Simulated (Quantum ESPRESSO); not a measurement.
# Carriers in ScHO2, part 5 of 6

Aim: where do the bands of ScHO2 have their extrema, how heavy are electrons and holes, and what Seebeck coefficient follows?

Quantum ESPRESSO 7.5; DFT PBEsol, scalar-relativistic, plane waves, PseudoDojo norm-conserving pseudopotentials.

So far, gap on the ground-state mesh (eV): step 2 (a first look on a coarse mesh) 4.01; step 3 (relaxing the structure) 4.10. The relaxed cell has a = 3.194, c = 13.425 Å (conventional setting).

**7. Locating the extrema**

An extremum need not lie on a mesh point. Small steps around each candidate give slope and curvature, and a Newton step moves towards the true extremum.

bands.in

```
 &control
  verbosity = 'high'
    calculation='bands',
    prefix='x',
    outdir='./tmp',
    pseudo_dir='./pseudo',
 /
 &system
  nbnd = 22
    ibrav=0,
    nat=4,
    ntyp=3,
    ecutwfc=84.0,
    occupations='fixed',
 /
 &electrons
  diago_full_acc = .true.
  diago_thr_init = 1.0d-9
    conv_thr=1.0d-12,
    mixing_beta=0.7,
    electron_maxstep=100,
 /
ATOMIC_SPECIES
 Sc     44.9559  Sc.upf
 H       1.0080  H.upf
 O      15.9990  O.upf
CELL_PARAMETERS angstrom
     1.596890184    0.921964978    4.475086184
    -1.596890184    0.921964978    4.475086184
     0.000000000   -1.843929955    4.475086184
ATOMIC_POSITIONS crystal
 Sc     0.000000000   0.000000000   0.000000000
 H      0.500000000   0.500000000   0.500000000
 O      0.590020012   0.590020012   0.590020012
 O      0.409979988   0.409979988   0.409979988
K_POINTS crystal
 19
   0.000000000  0.083333333 -0.166666667 1
   0.024561489  0.058771844 -0.166666667 1
   0.014180582  0.097513916 -0.195027832 1
   0.068830520  0.152163853 -0.097836147 1
   0.027394782  0.075992924 -0.186721039 1
   0.007340410  0.055938552 -0.146612295 1
   0.066038123  0.114636265 -0.117996139 1
  -0.031302932  0.017295211 -0.215337194 1
   0.058697713  0.142031047 -0.138050511 1
  -0.038643341  0.044689992 -0.235391566 1
  -0.024561489  0.107894823 -0.166666667 1
  -0.014180582  0.069152751 -0.138305502 1
  -0.068830520  0.014502814 -0.235497186 1
  -0.027394782  0.090673743 -0.146612295 1
  -0.007340410  0.110728115 -0.186721039 1
  -0.066038123  0.052030402 -0.215337194 1
   0.031302932  0.149371456 -0.117996139 1
  -0.058697713  0.024635620 -0.195282822 1
   0.038643341  0.121976675 -0.097941767 1
```

Command:

```sh
> OMP_NUM_THREADS=1 mpirun -n 4 pw.x -nk 4 -in bands.in > bands.out
```

Log:

```text
[banner, memory and clock lines left out]
Program PWSCF v.7.5

     Atomic positions and unit cell read from directory:
     ./tmp/x.save/

     Message from routine setup:
     using ibrav=0 with symmetry is DISCOURAGED, use correct ibrav instead

     G-vector sticks info

     bravais-lattice index     =            0
     lattice parameter (alat)  =       9.1464  a.u.
     unit-cell volume          =     266.7711 (a.u.)^3
     number of atoms/cell      =            4
     number of atomic types    =            3
     number of electrons       =        24.00
     number of Kohn-Sham states=           22
     kinetic-energy cutoff     =      84.0000  Ry
     charge density cutoff     =     336.0000  Ry
     Exchange-correlation= PBESOL
                           (   1   4  10   8   0   0   0)

     celldm(1)=   9.146445  celldm(2)=   0.000000  celldm(3)=   0.000000
     celldm(4)=   0.000000  celldm(5)=   0.000000  celldm(6)=   0.000000

     crystal axes: (cart. coord. in units of alat)
               a(1) = (   0.329930   0.190485   0.924587 )
               a(2) = (  -0.329930   0.190485   0.924587 )
               a(3) = (   0.000000  -0.380970   0.924587 )

     reciprocal axes: (cart. coord. in units 2 pi/alat)
               b(1) = (  1.515474  0.874959  0.360521 )
               b(2) = ( -1.515474  0.874959  0.360521 )
               b(3) = (  0.000000 -1.749918  0.360521 )

     PseudoPot. # 1 for Sc read from file:
     ./pseudo/Sc.upf
     Pseudo is Norm-conserving + core correction, Zval = 11.0
     Using radial grid of 1642 points,  6 beta functions with:
                l(1) =   0
                l(2) =   0
                l(3) =   1
                l(4) =   1
                l(5) =   2
                l(6) =   2

     PseudoPot. # 2 for H  read from file:
     ./pseudo/H.upf
     Pseudo is Norm-conserving, Zval =  1.0
     Using radial grid of 1180 points,  3 beta functions with:
                l(1) =   0
                l(2) =   0
                l(3) =   1

     PseudoPot. # 3 for O  read from file:
     ./pseudo/O.upf
     Pseudo is Norm-conserving + core correction, Zval =  6.0
     Using radial grid of  936 points,  5 beta functions with:
                l(1) =   0
                l(2) =   0
                l(3) =   1
                l(4) =   1
                l(5) =   2

     atomic species   valence    mass     pseudopotential
     Sc               11.00    44.95590     Sc( 1.00)
     H                 1.00     1.00800     H ( 1.00)
     O                 6.00    15.99900     O ( 1.00)

     12 Sym. Ops., with inversion, found

   Cartesian axes

     site n.     atom                  positions (alat units)
         1        Sc     tau(   1) = (   0.0000000   0.0000000   0.0000000  )
         2        H      tau(   2) = (   0.0000000   0.0000000   1.3868810  )
         3        O      tau(   3) = (  -0.0000000   0.0000000   1.6365751  )
         4        O      tau(   4) = (   0.0000000   0.0000000   1.1371869  )

   Crystallographic axes

     site n.     atom                  positions (cryst. coord.)
         1        Sc     tau(   1) = (  0.0000000  0.0000000  0.0000000  )
         2        H      tau(   2) = (  0.5000000  0.5000000  0.5000000  )
         3        O      tau(   3) = (  0.5900200  0.5900200  0.5900200  )
         4        O      tau(   4) = (  0.4099800  0.4099800  0.4099800  )

     number of k points=    19
                       cart. coord. in units 2pi/alat
        k(    1) = (  -0.1262895   0.3645663  -0.0300434), wk =   0.1052632
        k(    2) = (  -0.0518449   0.3645663  -0.0300434), wk =   0.1052632
        k(    3) = (  -0.1262895   0.4390109  -0.0300434), wk =   0.1052632
        k(    4) = (  -0.1262895   0.3645663   0.0444012), wk =   0.1052632
        k(    5) = (  -0.0736492   0.4172066  -0.0300434), wk =   0.1052632
        k(    6) = (  -0.0736492   0.3119261  -0.0300434), wk =   0.1052632
        [...]

                       cryst. coord.
        k(    1) = (  -0.0000000   0.0833333  -0.1666667), wk =   0.1052632
        k(    2) = (   0.0245615   0.0587718  -0.1666667), wk =   0.1052632
        k(    3) = (   0.0141806   0.0975139  -0.1950278), wk =   0.1052632
        k(    4) = (   0.0688305   0.1521639  -0.0978361), wk =   0.1052632
        k(    5) = (   0.0273948   0.0759929  -0.1867210), wk =   0.1052632
        k(    6) = (   0.0073404   0.0559386  -0.1466123), wk =   0.1052632
        [...]

     Dense  grid:    27781 G-vectors     FFT dimensions: (  54,  54,  54)

     Dynamical RAM for                 wfc:       1.16 MB

     Dynamical RAM for     wfc (w. buffer):       1.16 MB

     Dynamical RAM for           str. fact:       1.27 MB

     Dynamical RAM for           local pot:       0.00 MB

     Dynamical RAM for          nlocal pot:       2.59 MB

     Dynamical RAM for                qrad:       4.41 MB

     Dynamical RAM for          rho,v,vnew:       4.88 MB

     Dynamical RAM for           G-vectors:       1.80 MB

     Dynamical RAM for          h,s,v(r/c):       0.09 MB

     Dynamical RAM for          <psi|beta>:       0.02 MB

     Dynamical RAM for                 psi:       2.33 MB

     Dynamical RAM for                hpsi:       2.33 MB

     Dynamical RAM for      wfcinit/wfcrot:       2.34 MB

     The potential is recalculated from file :
     ./tmp/x.save/charge-density

     Starting wfcs are   19 randomized atomic wfcs +    3 random wfcs

     Band Structure Calculation
     Davidson diagonalization with overlap

     Computing kpt #:     1  of     5 on this pool

     Computing kpt #:     2  of     5 on this pool

     Computing kpt #:     3  of     5 on this pool

     Computing kpt #:     4  of     5 on this pool

     Computing kpt #:     5  of     5 on this pool

     ethr =  1.00E-09,  avg # of iterations = 22.2

     End of band structure calculation

          k =-0.1263 0.3646-0.0300 (  3469 PWs)   bands (ev):

   -40.7227 -19.5851 -19.5437 -19.3235 -11.0196  -9.2543   0.0732   3.7202
     3.9862   4.4015   5.1628   6.1840  10.9238  11.2844  11.8186  13.5158
    14.0507  14.5855  19.2015  21.1224  21.7980  22.0995

          k =-0.0518 0.3646-0.0300 (  3463 PWs)   bands (ev):

   -40.7249 -19.5917 -19.5275 -19.3132 -11.0465  -9.2417   0.0404   3.7159
     4.0462   4.3486   5.2699   6.1757  10.8376  11.4102  11.7170  13.5026
    14.1599  14.3972  19.0579  21.0524  21.9068  22.4597

          k =-0.1263 0.4390-0.0300 (  3480 PWs)   bands (ev):

   -40.7139 -19.6357 -19.5528 -19.3419 -10.9039  -9.3179   0.2260   3.6628
     3.8818   4.2880   5.0810   6.1556  10.8427  11.4127  11.9647  13.6146
    14.0879  14.8621  19.7686  20.4232  21.7079  21.9830

          k =-0.1263 0.3646 0.0444 (  3461 PWs)   bands (ev):

   -40.7227 -19.5840 -19.5445 -19.3235 -11.0279  -9.2439   0.0657   3.7153
     4.0095   4.4299   5.1308   6.1788  10.8545  11.3473  11.8239  13.3752
    14.1375  14.6609  19.1590  21.0368  21.8392  22.2045

     [... levels at further points cut ...]
          k =-0.1263 0.3119 0.0226 (  3462 PWs)   bands (ev):

   -40.7287 -19.5956 -19.4917 -19.3112 -11.1040  -9.2032  -0.0349   3.7320
     4.0090   4.5867   5.2194   6.1889  10.9324  11.2431  11.7096  13.3253
    14.0934  14.4879  18.8203  21.3489  22.0222  22.3714

     XML data file, pseudopotentials, collected wavefunctions
```

The job ended after 7.7 s (4 MPI ranks of Arm Neoverse V1, shared host; peak memory 0.08 GiB).

**8. Locating the extrema**

bands.in

```
 &control
  verbosity = 'high'
    calculation='bands',
    prefix='x',
    outdir='./tmp',
    pseudo_dir='./pseudo',
 /
 &system
  nbnd = 22
    ibrav=0,
    nat=4,
    ntyp=3,
    ecutwfc=84.0,
    occupations='fixed',
 /
 &electrons
  diago_full_acc = .true.
  diago_thr_init = 1.0d-9
    conv_thr=1.0d-12,
    mixing_beta=0.7,
    electron_maxstep=100,
 /
ATOMIC_SPECIES
 Sc     44.9559  Sc.upf
 H       1.0080  H.upf
 O      15.9990  O.upf
CELL_PARAMETERS angstrom
     1.596890184    0.921964978    4.475086184
    -1.596890184    0.921964978    4.475086184
     0.000000000   -1.843929955    4.475086184
ATOMIC_POSITIONS crystal
 Sc     0.000000000   0.000000000   0.000000000
 H      0.500000000   0.500000000   0.500000000
 O      0.590020012   0.590020012   0.590020012
 O      0.409979988   0.409979988   0.409979988
K_POINTS crystal
 19
  -0.020326954  0.132292652 -0.134596379 1
  -0.012139791  0.124105489 -0.134596379 1
  -0.015600093  0.137019513 -0.144050101 1
   0.002616553  0.155236159 -0.111652873 1
  -0.011195360  0.129845849 -0.141281170 1
  -0.017880151  0.123161058 -0.127911589 1
   0.001685754  0.142726963 -0.118372870 1
  -0.030761264  0.110279945 -0.150819888 1
  -0.000761049  0.151858557 -0.125057661 1
  -0.033208068  0.119411538 -0.157504679 1
  -0.028514117  0.140479815 -0.134596379 1
  -0.025053815  0.127565791 -0.125142658 1
  -0.043270460  0.109349146 -0.157539886 1
  -0.029458548  0.134739455 -0.127911589 1
  -0.022773757  0.141424246 -0.141281170 1
  -0.042339661  0.121858342 -0.150819888 1
  -0.009892643  0.154305360 -0.118372870 1
  -0.039892858  0.112726748 -0.144135098 1
  -0.007445840  0.145173766 -0.111688080 1
```

Log:

```text
[banner, memory and clock lines left out]
Program PWSCF v.7.5

     Atomic positions and unit cell read from directory:
     ./tmp/x.save/

     Message from routine setup:
     using ibrav=0 with symmetry is DISCOURAGED, use correct ibrav instead

     G-vector sticks info

     bravais-lattice index     =            0
     lattice parameter (alat)  =       9.1464  a.u.
     unit-cell volume          =     266.7711 (a.u.)^3
     number of atoms/cell      =            4
     number of atomic types    =            3
     number of electrons       =        24.00
[...]
k =-0.2313 0.3583-0.0082 (  3473 PWs)   bands (ev):

[...]
14.0326  14.8328  19.5792  21.0251  21.3103  21.9868

          k =-0.2313 0.3335 0.0167 (  3475 PWs)   bands (ev):

[...]
14.0294  14.7210  19.3952  21.1365  21.5052  22.0018

     [... levels at further points cut ...]
          k =-0.2313 0.3160 0.0094 (  3467 PWs)   bands (ev):

   -40.7220 -19.5810 -19.5501 -19.3276 -11.0155  -9.2517   0.0748   3.7355
     3.9616   4.4324   5.1027   6.2001  10.9523  11.2419  11.8486  13.4869
    14.0415  14.6558  19.2849  21.1648  21.6683  22.0295

     XML data file, pseudopotentials, collected wavefunctions
```

Run time: 7.9 s. Hardware: 4 MPI ranks; peak memory 0.08 GiB.

(Part 5 of 6 ends here.)

[Launcher and loader lines and one remark on files are left out of these logs.]

[Logs are printed without paths, hosts, clocks, repeated set-up lines and the standing remarks that a program may print on its own settings, such as how far it seeks lower states.]

[Hosts, paths, dates, database ids (printed as entryN), source tags and the programs' standing remarks are cut or masked in the printed files.]
